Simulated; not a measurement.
# V_Al-O_N in AlN (F-43m), charge +1

One charge state (+1) of a complex in AlN (F-43m), run in a cell of 54 host atoms with 1 site emptied and O put on another atom's site.

Main program and level: unnamed code; plane-wave PAW DFT, r2SCAN; relaxation and single points of a defect supercell at fixed charge in a uniform background.

### 1. Set-up

The cell holds 53 atoms: 26 Al, 26 N and 1 O. Cell: a = 9.269 Å, b = 9.269 Å, c = 9.269 Å, α = 60.0°, β = 60.0°, γ = 60.0°. It derives from AlN (space group F-43m). Nearest the centre at fractional (0.375, 0.542, 0.708): O30 at 0.95 Å, Al29 at 2.38 Å, N34 at 2.38 Å, Al46 at 2.38 Å, Al25 at 2.38 Å, N18 at 2.38 Å, N35 at 2.38 Å, N28 at 3.23 Å. The cell carries charge +1.

As a file:

```xyz
53
Lattice="0.0000 6.5542 6.5542 6.5542 0.0000 6.5542 6.5542 6.5542 0.0000" Properties=species:S:1:pos:R:3 pbc="T T T"
Al    0.0000    0.0000    0.0000
N     1.0924    1.0924    1.0924
Al    2.1847    2.1847    0.0000
N     3.2771    3.2771    1.0924
Al    4.3695    4.3695    0.0000
N     5.4618    5.4618    1.0924
Al    2.1847    0.0000    2.1847
N     3.2771    1.0924    3.2771
Al    4.3695    2.1847    2.1847
N     5.4618    3.2771    3.2771
Al    6.5542    4.3695    2.1847
N     7.6466    5.4618    3.2771
Al    4.3695    0.0000    4.3695
N     5.4618    1.0924    5.4618
Al    6.5542    2.1847    4.3695
N     7.6466    3.2771    5.4618
Al    8.7389    4.3695    4.3695
N     9.8313    5.4618    5.4618
Al    0.0000    2.1847    2.1847
N     1.0924    3.2771    3.2771
Al    2.1847    4.3695    2.1847
N     3.2771    5.4618    3.2771
Al    4.3695    6.5542    2.1847
N     5.4618    7.6466    3.2771
Al    2.1847    2.1847    4.3695
N     3.2771    3.2771    5.4618
Al    4.3695    4.3695    4.3695
N     5.4618    5.4618    5.4618
Al    6.5542    6.5542    4.3695
O     7.6466    7.6466    5.4618
Al    4.3695    2.1847    6.5542
N     5.4618    3.2771    7.6466
Al    6.5542    4.3695    6.5542
N     7.6466    5.4618    7.6466
N     9.8313    7.6466    7.6466
Al    0.0000    4.3695    4.3695
N     1.0924    5.4618    5.4618
Al    2.1847    6.5542    4.3695
N     3.2771    7.6466    5.4618
Al    4.3695    8.7389    4.3695
N     5.4618    9.8313    5.4618
Al    2.1847    4.3695    6.5542
N     3.2771    5.4618    7.6466
Al    4.3695    6.5542    6.5542
N     5.4618    7.6466    7.6466
Al    6.5542    8.7389    6.5542
N     7.6466    9.8313    7.6466
Al    4.3695    4.3695    8.7389
N     5.4618    5.4618    9.8313
Al    6.5542    6.5542    8.7389
N     7.6466    7.6466    9.8313
Al    8.7389    8.7389    8.7389
N     9.8313    9.8313    9.8313
```

The host's dielectric constants go in as inputs: 4.64 for the electrons alone, 8.51 with the ions, computed on the host (DFPT, PBEsol, on the r2SCAN cell), and a cell off the functional's own equilibrium shifts the ionic part.

The cell's shortest repeat is 9.3 Å.

Spin is on, and the cell's moment is fixed at 1 μB.

### 2. Relaxing the atoms, r2SCAN

Random displacements of about 0.05 Å break the site symmetry at the start, so that the relaxation can reach a distorted minimum if there is one. Forces are taken at one point at (¼, ¼, ¼). The cell holds 1 electron fewer than the neutral one, with a uniform background that keeps it neutral on the whole. The electron count is odd, so at least one spin is unpaired; this run locks the moment at 1 μB.

Input file qp1_M1.relax/input.yaml:

```yaml
crystal:
  lattice:
    - [0.0, 2.18472995, 2.18472995]
    - [2.18472995, 0.0, 2.18472995]
    - [2.18472995, 2.18472995, 0.0]
  atoms:
    - { symbol: Al, position: [0.0, 0.0, 0.0] }
    - { symbol: "N", position: [0.25, 0.25, 0.25] }
  supercell: [3, 3, 3]
  defects: [{ vacancy: 34 }, { substitution: { at: 29, symbol: O } }]
total_charge: 1
basis:
  ecutwfc: 500
  xc_grid: 2
hamiltonian:
  xc: r2scan
  pseudopotentials: { kind: paw, paw: { folder: soft_1 } }
kpoints:
  mp_grid: { grid: [1, 1, 1], shift: [0.25, 0.25, 0.25] }
magnetization:
  spin_polarized: true
  initial_magnetization: 1
  spin_locking: { lock_magnetization: hard }
scf:
  occupations: { method: fixed }
  max_iter: 80
output:
  forces: true
  charged_corrections:
    epsilon: 4.64
    static_epsilon: 8.51
    defect_position: [0.375, 0.541667, 0.708333]
relax:
  f_tol: 0.02
  max_steps: 80
  random_displacement: { amplitude: 0.05, seed: 5158 }
checkpoint:
  write: "../qp1_M1.relax.run"
  compress: false
  write_wavefunctions: true
  write_every: 100000
```

Started as:

```sh
$ dft run input.yaml --threads 4 --pin off --max-ram 7536MiB --backend cpu --events-out ev --progress --plain --runs-dir out
```

Numbers of over 12 decimals in the logs are rounded to 6 here.

The log of the run:

```text
[... repeated set-up lines and file paths are left out, and long positions are rounded to six places ...]
Warning: This run holds its total moment fixed (magnetization.spin_locking.lock_magnetization: hard) and mixes its density by anderson or broyden (scf.mixing.algorithm, typed or taken by auto). [...]
Engine: dft, aarch64-unknown-linux-gnu
Pseudopotentials: kind: paw
Pseudopotential: Al, paw, valence charge 3, recommended cutoff 500 eV (meta_gga), soft_1/Al.paw
Pseudopotential: N, paw, valence charge 5, recommended cutoff 500 eV (meta_gga), soft_1/N.paw
Pseudopotential: O, paw, valence charge 6, recommended cutoff 500 eV (meta_gga), soft_1/O.paw
Functional definition: r2SCAN
  parameter k0 = 0.174
  parameter k1 = 0.065
  parameter a1 = 4.9479
  exchange = r2scan_x(k0 = k0, k1 = k1, a1 = a1)
  correlation = r2scan_c
Crystal: 53 atoms, lattice volume = 563.102 Å³
Basis set: ecut = 500 eV, 14331 PW (Γ), exchange–correlation on 144×144×144 points (8 copies of the dense FFT grid, shifted against one another)
Bands: 160, of which v1, the nominal top of the filled ones, is band 107 counted from 1 (106 counted from 0)
Symmetry: 1 space group operations
k-points: 1
Non-local potential: Al, projectors of the file, l = 0: 2, l = 1: 2, l = 2: 1
Non-local potential: N, projectors of the file, l = 0: 2, l = 1: 2, l = 2: 1
Non-local potential: O, projectors of the file, l = 0: 2, l = 1: 2, l = 2: 1
PAW form: soft (Blöchl's): semilocal exchange-correlation on the pseudo side does not see the compensation charge
PAW frozen core: Al, regenerated for the run's functional (the file was generated under x = pbe(κ = 0.804, μ = 0.219515), c = pbe(β = 0.066725))
PAW frozen core: N, regenerated for the run's functional (the file was generated under x = pbe(κ = 0.804, μ = 0.219515), c = pbe(β = 0.066725))
PAW frozen core: O, regenerated for the run's functional (the file was generated under x = pbe(κ = 0.804, μ = 0.219515), c = pbe(β = 0.066725))
PAW one-centre angular grid: Al, 302 points (default); XC on 160 Gauss nodes
PAW one-centre angular grid: N, 302 points (default); XC on 160 Gauss nodes
PAW one-centre angular grid: O, 302 points (default); XC on 160 Gauss nodes
Initial density: superposition of atomic densities (chi_scale 0.1, normalization cell, long waves kept (reshape's long-wave potential 0.27 eV rms))
Starting moments: Σ|m| = 1 μB on 53 of 53 sites
Initial wavefunctions: pseudopotential atomic-orbital guess
Functional: x = r2scan, c = r2scan; τ floored in thin density (d = 2e-4 eV/Å³)
SCF iter   1: F=—  HF=-24737.976587 eV  |F-HF|=—  |Δ(HF+E_count)|=         —  Δρ=7.44e-2 (↑7.03e-2 ↓7.44e-2)  dr2=1.50e2  dr2_τ=3.76e0  dr2_m=4.74e-1  M=1.000 μB ∫|m|=1.018 μB  β_m=1.20  ethr=3.10e-3  ⟨swp⟩=5.0  Hψ=1053  notcnv=0  defer=102
preconditioner: auto → Resta (q_TF=auto, 2.320 Å⁻¹)  ε∞=3.3  [insulator: Δε(μ)=0.038 eV  Ē_g=15.160 eV  n_scr=112 (ndim 8)  ℏωp=22.8 eV  f_vac=0.000  ε∞_Penn≈3.3]
spin=Collinear: Resta preconditioning applied to the charge; magnetization (m = ρ↑ − ρ↓) channel mixes plain (no charge-response kernel on spin).
SCF iter   2: F=—  HF=-24710.863740 eV  |F-HF|=—  |Δ(HF+E_count)|=    2.71e1  Δρ=4.31e-2 (↑4.15e-2 ↓4.31e-2)  dr2=4.99e1  dr2_τ=6.31e-1  dr2_m=5.46e-1  M=1.000 μB ∫|m|=1.184 μB  β_m=1.20  ethr=3.10e-3  ⟨swp⟩=3.0  Hψ=560  notcnv=0  defer=103  κ⁻¹=1.0e0(r=1)
SCF iter   3: F=—  HF=-24707.079732 eV  |F-HF|=—  |Δ(HF+E_count)|=    3.78e0  Δρ=2.98e-2 (↑2.98e-2 ↓2.77e-2)  dr2=2.31e1  dr2_τ=5.08e-1  dr2_m=4.45e-2  M=1.000 μB ∫|m|=1.163 μB  β_m=1.20  ethr=3.10e-3  ⟨swp⟩=3.0  Hψ=559  notcnv=0  defer=101  κ⁻¹=4.5e-1(r=2)
SCF iter   4: F=—  HF=-24705.579646 eV  |F-HF|=—  |Δ(HF+E_count)|=    1.50e0  Δρ=1.67e-2 (↑1.67e-2 ↓1.61e-2)  dr2=3.81e0  dr2_τ=5.45e-2  dr2_m=4.74e-2  M=1.000 μB ∫|m|=1.250 μB  β_m=1.20  ethr=3.10e-3  ⟨swp⟩=2.0  Hψ=483  notcnv=0  defer=100  κ⁻¹=3.7e-2(r=3)
SCF iter   5: F=—  HF=-24705.966276 eV  |F-HF|=—  |Δ(HF+E_count)|=   3.87e-1  Δρ=1.13e-2 (↑1.10e-2 ↓1.13e-2)  dr2=1.82e0  dr2_τ=2.26e-2  dr2_m=6.38e-3  M=1.000 μB ∫|m|=1.324 μB  β_m=1.20  ethr=1.79e-3  ⟨swp⟩=2.0  Hψ=284  notcnv=0  defer=102  κ⁻¹=3.8e-3(r=4)
SCF iter   6: F=—  HF=-24706.229717 eV  |F-HF|=—  |Δ(HF+E_count)|=   2.63e-1  Δρ=1.07e-2 (↑1.07e-2 ↓3.99e-3)  dr2=1.47e0  dr2_τ=2.05e-2  dr2_m=8.92e-2  M=1.000 μB ∫|m|=1.776 μB  β_m=1.20  ethr=8.52e-4  ⟨swp⟩=2.0  Hψ=364  notcnv=0  defer=103  κ⁻¹=1.5e-3(r=5)
SCF iter   7: F=—  HF=-24706.421645 eV  |F-HF|=—  |Δ(HF+E_count)|=   1.92e-1  Δρ=6.53e-3 (↑6.53e-3 ↓5.93e-3)  dr2=8.34e-2  dr2_τ=1.28e-2  dr2_m=1.73e-1  M=1.000 μB ∫|m|=2.478 μB  β_m=1.20  ethr=6.92e-4  ⟨swp⟩=2.5  Hψ=390  notcnv=0  defer=103  κ⁻¹=7.4e-4(r=6)
SCF iter   8: F=—  HF=-24706.505577 eV  |F-HF|=—  |Δ(HF+E_count)|=   8.39e-2  Δρ=6.05e-3 (↑6.05e-3 ↓5.54e-3)  dr2=8.55e-2  dr2_τ=1.12e-2  dr2_m=1.47e-1  M=1.000 μB ∫|m|=2.576 μB  β_m=1.20  ethr=3.92e-5  ⟨swp⟩=3.0  Hψ=394  notcnv=0  defer=103  κ⁻¹=1.7e-5(r=7)
SCF iter   9: F=—  HF=-24706.774069 eV  |F-HF|=—  |Δ(HF+E_count)|=   2.68e-1  Δρ=2.58e-3 (↑2.45e-3 ↓2.58e-3)  dr2=4.71e-2  dr2_τ=2.12e-3  dr2_m=2.14e-2  M=1.000 μB ∫|m|=2.872 μB  β_m=1.20  ethr=3.92e-5  ⟨swp⟩=4.5  Hψ=569  notcnv=0  defer=103  κ⁻¹=8.8e-6(r=8)
SCF iter  10: F=—  HF=-24706.863995 eV  |F-HF|=—  |Δ(HF+E_count)|=   8.99e-2  Δρ=1.28e-3 (↑9.48e-4 ↓1.28e-3)  dr2=1.61e-2  dr2_τ=3.97e-4  dr2_m=2.45e-3  M=1.000 μB ∫|m|=2.950 μB  β_m=1.20  ethr=2.21e-5  ⟨swp⟩=3.0  Hψ=496  notcnv=0  defer=103  κ⁻¹=9.6e-6(r=8)
SCF iter  11: F=—  HF=-24706.905062 eV  |F-HF|=—  |Δ(HF+E_count)|=   4.11e-2  Δρ=1.06e-3 (↑7.88e-4 ↓1.06e-3)  dr2=4.91e-3  dr2_τ=2.61e-4  dr2_m=2.95e-3  M=1.000 μB ∫|m|=2.952 μB  β_m=1.20  ethr=7.55e-6  ⟨swp⟩=3.0  Hψ=442  notcnv=0  defer=103  κ⁻¹=3.5e-5(r=8)
SCF iter  12: F=—  HF=-24706.915295 eV  |F-HF|=—  |Δ(HF+E_count)|=   1.02e-2  Δρ=4.31e-4 (↑4.31e-4 ↓2.91e-4)  dr2=8.51e-4  dr2_τ=2.34e-5  dr2_m=3.42e-4  M=1.000 μB ∫|m|=3.001 μB  β_m=1.20  ethr=2.31e-6  ⟨swp⟩=3.0  Hψ=533  notcnv=0  defer=103  κ⁻¹=6.5e-5(r=8)
SCF iter  13: F=—  HF=-24706.915522 eV  |F-HF|=—  |Δ(HF+E_count)|=   2.28e-4  Δρ=2.75e-4 (↑2.75e-4 ↓2.44e-4)  dr2=2.56e-4  dr2_τ=1.37e-5  dr2_m=2.41e-4  M=1.000 μB ∫|m|=3.000 μB  β_m=1.20  ethr=4.00e-7  ⟨swp⟩=2.0  Hψ=494  notcnv=0  defer=103  κ⁻¹=3.4e-5(r=8)
SCF iter  14: F=—  HF=-24706.916249 eV  |F-HF|=—  |Δ(HF+E_count)|=   7.26e-4  Δρ=1.02e-4 (↑9.43e-5 ↓1.02e-4)  dr2=1.17e-4  dr2_τ=1.28e-6  dr2_m=3.23e-6  M=1.000 μB ∫|m|=2.989 μB  β_m=1.20  ethr=1.20e-7  ⟨swp⟩=2.5  Hψ=520  notcnv=0  defer=103  κ⁻¹=3.3e-5(r=8)
[...]
relax step   9: F+E_penalty+E_count = -24709.39996421 eV  Δ(F+E_penalty+E_count) = -7.275e-4 eV  max|allowed force component| = 1.037e-2 eV/Å  Δτ_max = 0.0039 Å  (7 SCF iters, accepted)
SCF iter   1: F=—  HF=-24709.400170 eV  |F-HF|=—  |Δ(HF+E_count)|=         —  Δρ=1.18e-4 (↑9.08e-5 ↓1.18e-4)  dr2=6.68e-5  dr2_τ=9.57e-5  dr2_m=2.79e-5  M=1.000 μB ∫|m|=3.016 μB  β_m=1.20  ethr=3.78e-7  ⟨swp⟩=4.0  Hψ=637  notcnv=0  defer=103
SCF iter   2: F=—  HF=-24709.400017 eV  |F-HF|=—  |Δ(HF+E_count)|=   1.53e-4  Δρ=5.07e-5 (↑5.07e-5 ↓4.61e-5)  dr2=2.87e-5  dr2_τ=2.89e-7  dr2_m=5.92e-7  M=1.000 μB ∫|m|=3.016 μB  β_m=1.20  ethr=3.14e-8  ⟨swp⟩=2.0  Hψ=552  notcnv=0  defer=96  κ⁻¹=1.0e0(r=1)
SCF iter   3: F=—  HF=-24709.400016 eV  |F-HF|=—  |Δ(HF+E_count)|=   1.93e-6  Δρ=3.11e-5 (↑3.09e-5 ↓3.11e-5)  dr2=1.22e-5  dr2_τ=1.33e-7  dr2_m=3.95e-8  M=1.000 μB ∫|m|=3.016 μB  β_m=1.20  ethr=1.35e-8  ⟨swp⟩=2.0  Hψ=227  notcnv=0  defer=96  κ⁻¹=3.3e-2(r=2)
SCF iter   4: F=—  HF=-24709.400015 eV  |F-HF|=—  |Δ(HF+E_count)|=   1.05e-6  Δρ=1.02e-5 (↑1.02e-5 ↓9.49e-6)  dr2=1.23e-6  dr2_τ=1.81e-8  dr2_m=3.25e-8  M=1.000 μB ∫|m|=3.016 μB  β_m=1.20  ethr=5.72e-9  ⟨swp⟩=2.0  Hψ=419  notcnv=0  defer=96  κ⁻¹=5.5e-3(r=3)
SCF iter   5: F=—  HF=-24709.400015 eV  |F-HF|=—  |Δ(HF+E_count)|=   2.08e-7  Δρ=5.35e-6 (↑5.35e-6 ↓5.24e-6)  dr2=3.75e-7  dr2_τ=4.69e-9  dr2_m=4.24e-9  M=1.000 μB ∫|m|=3.016 μB  β_m=1.20  ethr=5.76e-10  ⟨swp⟩=2.5  Hψ=397  notcnv=0  defer=96  κ⁻¹=1.3e-3(r=4)
SCF iter   6: F=-24709.400015 eV  HF=-24709.400015 eV  |F-HF|=1.36e-8  |Δ(HF+E_count)|=   8.26e-8  Δρ=2.20e-6 (↑1.94e-6 ↓2.20e-6)  dr2=4.80e-8  dr2_τ=6.85e-10  dr2_m=1.63e-9  M=1.000 μB ∫|m|=3.016 μB  ethr=4.69e-11  ⟨swp⟩=2.0  Hψ=777  notcnv=0
SCF 10 converged in 6 iterations: F = -24709.400015 eV  dr2 = 4.80e-8
relax step  10: F+E_penalty+E_count = -24709.40001481 eV  Δ(F+E_penalty+E_count) = -5.060e-5 eV  max|allowed force component| = 2.043e-3 eV/Å  Δτ_max = 0.0026 Å  (6 SCF iters, accepted)
NSCF: frozen V_eff on 1 k-points
the band table was solved once a step of the walk had ended and its energy, with any forces and stress, was formed, with the checks that follow a solve (1910 applications of the Hamiltonian). They found nothing against the state; [...]
iter 1 solved again at ethr=2.25e-11 eV; its pass at ethr=3.10e-3 eV (dr2=4.79e-8 eV) is discarded
SCF iter   1: F=—  HF=-24709.400015 eV  |F-HF|=—  |Δ(HF+E_count)|=         —  Δρ=2.20e-6 (↑1.94e-6 ↓2.20e-6)  dr2=4.79e-8  dr2_τ=6.85e-10  dr2_m=1.63e-9  M=1.000 μB ∫|m|=3.016 μB  β_m=1.20  ethr=2.25e-11  ⟨swp⟩=1.0  Hψ=888  notcnv=0
SCF iter   2: F=-24709.400015 eV  HF=-24709.400015 eV  |F-HF|=8.48e-9  |Δ(HF+E_count)|=   9.77e-9  Δρ=1.47e-6 (↑1.42e-6 ↓1.47e-6)  dr2=2.63e-8  dr2_τ=2.93e-10  dr2_m=7.95e-11  M=1.000 μB ∫|m|=3.016 μB  ethr=2.25e-11  ⟨swp⟩=3.0  Hψ=544  notcnv=0
SCF 11 converged in 2 iterations: F = -24709.400015 eV  dr2 = 2.63e-8
NSCF: frozen V_eff on 1 k-points
the band table was solved once a step of the walk had ended and its energy, with any forces and stress, was formed, with the checks that follow a solve (1283 applications of the Hamiltonian). They found nothing against the state; [...]
SCF converged after 2 iterations
Stability not checked: this state was not tested for a lower state beside it, because the mixer in use, unlike msr1, does not test its closes by its own steps (another_mixer; see scf.mixing.algorithm and scf.lower_state_search)
Magnetization: 1.0000 μB (107.0000 up, 106.0000 down)
Absolute magnetization: 3.0229 μB (∫|ρ↑−ρ↓|, with the PAW one-centre terms)
Spin contamination: 0.9148 ħ² per cell (⟨S²⟩ above its minimum at these occupations)
Per-site moments (μB) at R_I (Å): [(6.142482346829774e-5, 0.778880), (0.000882352, 0.778083), (-1.3757585403646703e-5, 0.779024), [... 50 left out ...]
Free energy (F): -24709.400015 eV
Harris-Foulkes:  -24709.400015 eV  (|F-HF|=8.48e-9)
Internal energy: -24709.400015 eV  (E = F + TS)
E sigma→0 (E₀):  -24709.400015 eV
Fermi energy:    6.316608 (↑ 6.295687, ↓ 6.316608) eV
--- Per-component energies (eV) ---
  E_band       = 212.599740
  E_kinetic    = 4258.974411
  E_local      = -6078.326232  (includes V_loc(G=0)·N_el)
  E_nonlocal   = 1186.557603
  E_hartree    = 2254.807666
  E_xc         = -2561.801802
  E_vxc        = -3148.270132  (∫ρ·V_xc dr)
  E_paw        = -15894.543463  (= ΣΔE_a)
  E_vpaw       = -685.137906  (= ΣTr[D̂ρ^β])
  E_aug_tail   = 0.000038  (compensation charges beyond the density's cutoff)
  E_vtau       = 169.187347  (kinetic-family band-sum trace: ∫τ·v_τ [+ j·A + Jᵃ·Aᵃ] dr)
  E_ewald      = -7872.704800
  E_core_change = -2.363437  (= ΣΔE_core)
  E_smearing   = -0.000000  (= −TS)
  E_closure    = -0.000000  (closes the sum)
  E_deformation_potential = 16.736228  (in the stress; not in F)
  Σ components = -24709.400015   (vs F -24709.400015, Δ=0.00e0)
--- Forces (eV/Å), atoms counted from 1 ---
  atom   1  Al    -0.00008128     0.00000293    -0.00031458
  atom   2  N      0.00099638    -0.00087393     0.00069728
  [... 10 atoms left out ...]
  atom  13  Al    -0.00007897    -0.00024253    -0.00114503
  [... 4 atoms left out ...]
  atom  18  N     -0.00014561    -0.00028971    -0.00074669
  [... 6 atoms left out ...]
  atom  25  Al     0.00002281     0.00008683    -0.00081390
  [... 3 atoms left out ...]
  atom  29  Al    -0.00035820    -0.00046037    -0.00063056
  atom  30  O     -0.00072299     0.00078696    -0.00032410
  atom  31  Al    -0.00029208     0.00036794    -0.00090130
  [... 2 atoms left out ...]
  atom  34  N     -0.00069159    -0.00030377    -0.00022622
  atom  35  N      0.00000028     0.00115959    -0.00010744
  [... 10 atoms left out ...]
  atom  46  Al    -0.00018819     0.00033653     0.00004517
  [... 5 atoms left out ...]
  atom  52  Al     0.00024557     0.00058147    -0.00012040
  [... 1 atom left out ...]
  max |Σ_I F_I| component: 6.80e-3 eV/Å
--- Charged-cell corrections in eV (Makov–Payne, q = +1.000 e, ε = 8.510) ---
  F (periodic)     = -24709.400015  (uncorrected; the corrections below are reported, never added to it)
  E_corr1          = +0.295917  (monopole, q²α_M/2εL)
  F Makov-Payne    = -24709.104098  (F + E_corr1; no measured alignment; for a localised charge, not one spread in a band: unchecked)
  no potential alignment in this run, which stands beside a crystal: run the host's input off dft write-host-input, and read the two finished runs by dft place-levels (neither reads a slab, a wire or a sheet, whose cell leaves a vacuum)
--- Band table (eV) ---
  k-point 0 ↑: bands = ["-12.6275", "-9.2257", "-8.5839", "-8.2583", [... 152 left out ...] "17.7443", "17.7778", "17.8417", "18.2691"]
  k-point 0 ↓: bands = ["-12.6082", "-9.1743", "-8.5245", "-8.2102", [... 152 left out ...] "17.7629", "17.8026", "17.9039", "18.2997"]
--- Relaxed structure (10 steps of the walk, 8 accepted, 0 SCFs on fresh bases) ---
  F+E_penalty+E_count = -24709.40001481 eV   max|allowed force component| = 2.043e-3 eV/Å
  atoms:
    - { symbol: Al, position: [-0.000289, 0.000676, -0.000256] }
    - { symbol: N, position: [0.083697, 0.083478, 0.083308] }
    [... 10 atoms left out ...]
    - { symbol: Al, position: [-2.383896909263772e-5, 0.664271, 0.005533] }
    [... 4 atoms left out ...]
    - { symbol: N, position: [0.048098, 0.763660, 0.761038] }
    [... 6 atoms left out ...]
    - { symbol: Al, position: [0.333557, 0.332905, -1.6489979201228522e-5] }
    [... 3 atoms left out ...]
    - { symbol: Al, position: [0.333489, 0.332874, 0.666566] }
    - { symbol: O, position: [0.426121, 0.389151, 0.759116] }
    - { symbol: Al, position: [0.330349, 0.664528, 0.005629] }
    [... 2 atoms left out ...]
    - { symbol: N, position: [0.428038, 0.763584, 0.380862] }
    - { symbol: N, position: [0.428051, 0.764217, 0.761291] }
    [... 10 atoms left out ...]
    - { symbol: Al, position: [0.666970, 0.332984, 0.666586] }
    [... 5 atoms left out ...]
    - { symbol: Al, position: [0.672527, 0.664772, 0.663692] }
    [... 1 atom left out ...]
```

Run time: 2.9 min. Hardware: 4 threads of Arm Neoverse V1, shared host; peak memory 1.8 GiB.

Step by step:

```tsv
step	energy less that of the first step (eV)	largest force component (eV/Å)
1	0.0000	2.0659
2	-1.8521	1.4531
3	-2.4115	0.4529
4	-2.4761	0.2085
5	-2.4828	0.0414
6	-2.4827	0.0443
7	-2.4828	0.0413
8	-2.4827	0.0442
9	-2.4835	0.0104
10	-2.4836	0.0020
```

Relaxation steps 6, 8 were tried and not accepted.

The atoms that moved most (Å, from the sites as typed, ahead of the random displacement, the mean shift of all atoms taken out):

```tsv
atom	dx	dy	dz	length
N35	0.164	0.152	0.162	0.276
N34	-0.149	-0.157	0.158	0.268
N18	0.158	-0.156	-0.147	0.266
O30	-0.124	0.125	-0.124	0.215
Al23	0.034	-0.040	0.033	0.062
Al21	0.038	-0.035	0.032	0.060
Al5	0.031	-0.034	0.038	0.060
Al33	-0.024	-0.023	-0.038	0.051
```

The largest force component ends at 0.0020 eV/Å, within the tolerance of 0.02 eV/Å. The energy fell by 2.48 eV, counted from the randomly displaced start.

Neighbours of the ideal centre at the end:

```tsv
atom	distance (Å)
O30	1.154
Al25	2.382
Al46	2.384
Al29	2.385
N18	2.635
N34	2.638
N35	2.647
N12	3.210
N28	3.212
N8	3.212
N45	3.215
N26	3.215
N47	3.216
Al13	3.251
Al31	3.254
Al50	3.255
```

(Part 1 of 2 ends here.)

[Logs are printed without paths, hosts, clocks, repeated set-up lines and the standing remarks that a program may print on its own settings, such as how far it seeks lower states.]

[Hosts, paths, dates, database ids (printed as entryN), source tags and the programs' standing remarks are cut or masked in the printed files.]

[A defect's name tells the site on which it was built; relaxed atoms can leave that site.]

[For some hosts the program warned that the k-mesh of the response run may be too coarse for force constants and the static dielectric constant; such warnings are not shown here.]
